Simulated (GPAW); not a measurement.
**Energy-loss spectra of Bi at finite momentum**

Aim: the loss function of Bi against energy and momentum transfer, as electron energy-loss or inelastic X-ray scattering sees it. The cell comes from an older database entry, whose edges can differ from later determinations, mostly by under a per cent.

Method: DFT, PBE, plane-wave PAW (GPAW data sets), scalar-relativistic, RPA, finite momentum transfer, in GPAW 26.7.0.

The database entry behind the starting cell lists a temperature near 78 K, so it need not match the best structure at ambient conditions.

### 1. Starting point

It takes space group R-3m (No. 166, trigonal). The conventional cell has a = 4.535 Å, b = 4.535 Å, c = 11.814 Å, α = 90.00°, β = 90.00°, γ = 120.00°. Nearest to Bi lie 3 Bi at 3.06 Å.

### 2. Ground state

First the ground state: is it a metal or has it a gap?

This step: DFT, PBE, plane-wave PAW (GPAW data sets), scalar-relativistic, ground state (GPAW 26.7.0).

gs.py reads:

```python
from ase import Atoms
from ase.dft.bandgap import bandgap
from gpaw import GPAW, PW, FermiDirac

atoms = Atoms(['Bi', 'Bi'],
              cell=[[2.267500000000, 1.309141735400, 3.938000000000],
                    [-2.267500000000, 1.309141735400, 3.938000000000],
                    [0.000000000000, -2.618283470800, 3.938000000000]],
              scaled_positions=[[0.766000000000, 0.766000000000, 0.766000000000],
                                [0.234000000000, 0.234000000000, 0.234000000000]],
              pbc=[True, True, True])
atoms.calc = GPAW(mode=PW(500), xc='PBE', kpts={'size': (6, 6, 6), 'gamma': True},
                  occupations=FermiDirac(0.05), maxiter=150, txt='gs.txt')
print('energy (eV)', atoms.get_potential_energy())
print('Fermi level (eV)', atoms.calc.get_fermi_level())
print('valence electrons', atoms.calc.get_number_of_electrons())
print('gap (eV)', bandgap(atoms.calc, output=None)[0])
print('direct gap (eV)', bandgap(atoms.calc, direct=True, output=None)[0])
atoms.calc.write('gs.gpw')
```

Launch:

```bash
$ OMP_NUM_THREADS=1 python gs.py
```

Numbers of over 12 decimals in the logs are rounded to 6 here.

The log of the run:

```text
__  _  _
 | _ |_)|_||  |
 |__||  | ||/\| - 26.7.0

Versions:
  Python: 3.12.14
  ASE:    3.29.0
  Numpy:  2.5.5
  Scipy:  1.18.1
  Libxc:  7.0.0

Input parameters:
  mode=PW(ecut=500.0),
  kpts=MonkhorstPack(size=(6, 6, 6), gamma=True),
  maxiter=150,
  occupations=Occupations(name='fermi-dirac', width=0.05, fixmagmom=False),
  xc=XC(name='PBE')

Diagonalizing LCAO Hamiltonian
Converting LCAO to pw mode

       Bi

[...]
| band index |      eig [eV] | occ [0-2] |
|          0 |       -16.999 |     2.000 |
|        ... |               |           |
|          7 |       -16.654 |     2.000 |
|          8 |       -16.530 |     2.000 |
[...]
|         16 |         9.092 |     0.000 |
|         17 |         9.092 |     0.000 |

No gap
No difference between direct/indirect transitions

--- standard output ---
energy (eV) -9.360453
Fermi level (eV) 6.066714
valence electrons 30.0
gap (eV) 0.0
direct gap (eV) 0.0
[key lines of the parts left out:]
Converged in 9 steps
Free energy:      -9.362230
dipole moment: (-0.000000, 0.000000, 0.000006)  # |e|*Ang
```

Run time: 17 s. Hardware: 1 thread of Intel Xeon at 2.70GHz, shared host; peak memory 0.16 GiB.

This step gave:

- energy: -9.360 eV
- Fermi energy: 6.067 eV
- electrons: 30

There are states at the Fermi level within the smearing, so the occupations stay smeared.

### 3. Bands for the response

The response needs many more empty bands than the density does.

This step: DFT, PBE, plane-wave PAW (GPAW data sets), scalar-relativistic, bands at fixed density (GPAW 26.7.0).

nscf.py reads:

```python
from ase.dft.bandgap import bandgap
from gpaw import GPAW, FermiDirac

calc = GPAW('gs.gpw').fixed_density(kpts={'size': (12, 12, 12), 'gamma': True}, nbands=73, convergence={'bands': 67},
                                    occupations=FermiDirac(0.05), txt='nscf.txt')
print('gap (eV)', bandgap(calc, output=None)[0])
print('direct gap (eV)', bandgap(calc, direct=True, output=None)[0])
print('top band over the Fermi level (eV)', min(calc.get_eigenvalues(kpt=k)[66] for k in range(len(calc.get_ibz_k_points()))) - calc.get_fermi_level())
calc.write('full.gpw', mode='all')
```

Launch:

```bash
$ OMP_NUM_THREADS=1 python nscf.py
```

The log of the run:

```text
Diagonalizing LCAO Hamiltonian
Converting LCAO to pw mode
convergence criteria:
- Maximum integral of absolute [eigenst]ate change: 4e-08 eV^2 / valence electron
maximum number of iterations: 150

SCF iterations
|iter     |      energy | eigst |  dens |
|iter:   1||             | +3.77 |       |
|iter:   2||             | +2.55 |       |
|iter:   3||             | +1.43 |       |
[...]
|iter:  18||             | -7.04 |       |
|iter:  19||             | -7.39 |       |
|iter:  20||             | -7.71c|       |
SCF steps: 20
  __  _  _
 | _ |_)|_||  |
 |__||  | ||/\| - 26.7.0

Versions:
  Python: 3.12.14
  ASE:    3.29.0
  Numpy:  2.5.5
  Scipy:  1.18.1
  Libxc:  7.0.0

Input parameters:
  mode=PW(ecut=500.0),
  convergence={'bands': 67},
  gpts=array([25, 25, 25]),
  kpts=MonkhorstPack(size=(12, 12, 12), gamma=True),
  maxiter=150,
  nbands=73,
  occupations=Occupations(name='fermi-dirac', width=0.05, fixmagmom=False),
  parallel={},
  xc=XC(name='PBE')

--- standard output ---
gap (eV) 0.0
direct gap (eV) 0.0
top band over the Fermi level (eV) 37.123710
```

The job ended after 11 min (1 thread; peak memory 0.61 GiB).

### 4. Loss at finite momentum

At finite momentum transfer the loss function −Im 1/ε shows plasmons and single-particle transitions.

This step: DFT, PBE, plane-wave PAW (GPAW data sets), scalar-relativistic, RPA, finite momentum transfer (GPAW 26.7.0).

eels.py reads:

```python
import numpy as np
from gpaw.response.df import DielectricFunction

df = DielectricFunction('full.gpw', frequencies={'type': 'nonlinear', 'domega0': 0.03, 'omega2': 8},
                        ecut=50,
                        eta=0.15,
                        nbands=67,
                        txt='df.txt')
for i, q_c in enumerate([[0.0833333333, 0.0000000000, 0.0000000000], [0.1666666667, 0.0000000000, 0.0000000000], [0.2500000000, 0.0000000000, 0.0000000000], [0.3333333333, 0.0000000000, 0.0000000000], [0.4166666667, 0.0000000000, 0.0000000000]]):
    df.get_eels_spectrum(xc='RPA', q_c=np.array(q_c), filename=f'eels_{i}.csv')
```

Launch:

```bash
$ OMP_NUM_THREADS=1 python eels.py
```

The log of the run:

```text
Using integrator: PointIntegrator
NonLinearFrequencyDescriptor(from 0.000 to 65.973 eV, 499 points)
Nonperiodic BCs:  [False False False]
Using integrator: PointIntegrator
NonLinearFrequencyDescriptor(from 0.000 to 65.973 eV, 499 points)
Nonperiodic BCs:  [False False False]
Using integrator: PointIntegrator

Calculating chi0 body with:
    Ground state adapter containing:
    Number of spins: 1
    Number of kpoints: 1728
    Number of irreducible kpoints: 189
    Number of completely occupied states: 13
    Number of partially occupied states: 17

    Linear response parametrization:
    q_c: [0.0833333333, 0.0, 0.0]
    Number of frequency points: 499
    Planewave cutoff: 50.0
    Number of bands: 67
    Number of planewaves: 59
    Broadening (eta): 0.15

Integrating chi0 body.

Symmetries of q_c:
    Direct symmetries (Uq -> q): 2
    Indirect symmetries (TUq -> q): 0
In total 2 allowed symmetries.

936 groups of equivalent kpoints. 45.833333% reduction.

Integral kind: spectral function
```

Run time: 17 min. Hardware: 1 thread; peak memory 0.35 GiB.

Read-outs, printed or worked out from the files:

- centre of weight of the strongest loss peak in the window: 14.21 eV

The momentum lies along (0.82, 0.47, 0.32); sum at mesh points, not converged in k. Table of loss function −Im 1/ε(q,E) by energy loss; read off at these points:

| energy loss (eV) | q = 0.14 Å⁻¹ | q = 0.28 Å⁻¹ | q = 0.42 Å⁻¹ | q = 0.56 Å⁻¹ | q = 0.70 Å⁻¹ |
| --- | --- | --- | --- | --- | --- |
| 0.0 | 0 | 0 | 0 | 0 | 0 |
| 1.0 | 0.0102 | 0.00652 | 0.00626 | 0.00469 | 0.00378 |
| 2.0 | 0.0161 | 0.0154 | 0.0164 | 0.0145 | 0.0149 |
| 3.0 | 0.0328 | 0.0244 | 0.0298 | 0.0338 | 0.0353 |
| 4.0 | 0.0758 | 0.0555 | 0.0414 | 0.0511 | 0.0627 |
| 5.0 | 0.193 | 0.127 | 0.0773 | 0.0809 | 0.0984 |
| 6.0 | 0.213 | 0.238 | 0.169 | 0.115 | 0.131 |
| 7.0 | 0.262 | 0.338 | 0.372 | 0.317 | 0.220 |
| 8.0 | 0.270 | 0.309 | 0.416 | 0.550 | 0.567 |
| 9.0 | 0.380 | 0.380 | 0.396 | 0.462 | 0.510 |
| 10.0 | 0.600 | 0.598 | 0.526 | 0.455 | 0.484 |
| 11.0 | 0.911 | 0.867 | 0.752 | 0.639 | 0.519 |
| 12.0 | 1.48 | 1.38 | 1.17 | 0.919 | 0.703 |
| 13.0 | 2.22 | 1.83 | 1.53 | 1.22 | 0.904 |
| 13.7 | 2.55 | 2.15 | 1.87 | 1.45 | 1.07 |
| 14.0 | 2.50 | 2.28 | 1.92 | 1.56 | 1.10 |
| 14.3 | 2.44 | 2.33 | 1.95 | 1.62 | 1.24 |
| 14.4 | 2.42 | 2.32 | 1.96 | 1.61 | 1.24 |
| 15.0 | 2.01 | 1.94 | 1.85 | 1.57 | 1.32 |
| 16.0 | 1.54 | 1.67 | 1.78 | 1.70 | 1.47 |
| 16.9 | 1.53 | 1.63 | 1.75 | 1.80 | 1.65 |
| 17.0 | 1.49 | 1.58 | 1.69 | 1.78 | 1.66 |
| 18.0 | 0.936 | 1.01 | 1.20 | 1.46 | 1.64 |
| 19.0 | 0.512 | 0.571 | 0.697 | 0.918 | 1.19 |
| 20.0 | 0.300 | 0.364 | 0.441 | 0.559 | 0.744 |
| 21.0 | 0.202 | 0.222 | 0.279 | 0.340 | 0.452 |
| 22.0 | 0.125 | 0.138 | 0.166 | 0.206 | 0.274 |
| 23.0 | 0.112 | 0.118 | 0.132 | 0.156 | 0.190 |
| 24.0 | 0.283 | 0.285 | 0.296 | 0.310 | 0.334 |
| 25.0 | 0.312 | 0.315 | 0.318 | 0.329 | 0.348 |
| 26.0 | 0.354 | 0.354 | 0.359 | 0.365 | 0.377 |
| 27.0 | 0.360 | 0.358 | 0.356 | 0.356 | 0.369 |
| 28.0 | 0.376 | 0.375 | 0.375 | 0.381 | 0.396 |
| 28.2 | 0.380 | 0.378 | 0.381 | 0.393 | 0.409 |
| 29.0 | 0.285 | 0.291 | 0.306 | 0.323 | 0.339 |
| 30.0 | 0.166 | 0.173 | 0.186 | 0.196 | 0.204 |
| 31.0 | 0.156 | 0.161 | 0.170 | 0.178 | 0.183 |
| 32.0 | 0.167 | 0.173 | 0.178 | 0.185 | 0.192 |
| 33.0 | 0.203 | 0.208 | 0.214 | 0.218 | 0.223 |
| 34.0 | 0.177 | 0.180 | 0.183 | 0.184 | 0.186 |
| 35.0 | 0.186 | 0.187 | 0.186 | 0.186 | 0.187 |
| 36.0 | 0.180 | 0.180 | 0.181 | 0.182 | 0.186 |

The loss function −Im 1/ε(q,E) (q = 0.14 Å⁻¹) has its highest peak at 13.7 eV.

### 5. Outcome

```
centre of weight of the strongest loss peak in the window (loss at finite momentum, q = 0.14 per Å) : 14.2 eV
```

What this shows: At q = 0.14 Å⁻¹ the loss function has distinct maxima near 13.7 eV, 16.6 eV and 28.1 eV. Loss at finite momentum: the centre of weight of the main loss peak, taken over the points above half height, moves from 14.2 eV at q = 0.14 Å⁻¹ to 16.6 eV at 0.70 Å⁻¹. Heights and fine structure depend on the k-mesh and the broadening typed. Spin-orbit coupling is left out although heavy atoms are present. The window ends at 36 eV, and stronger loss can lie above it. 

[Machine, clock and banner lines and Python warnings are left out of the logs.]

[Logs are printed without paths, hosts, clocks, repeated set-up lines and the standing remarks that a program may print on its own settings, such as how far it seeks lower states.]

[Hosts, paths, dates, database ids (printed as entryN), source tags and the programs' standing remarks are cut or masked in the printed files.]
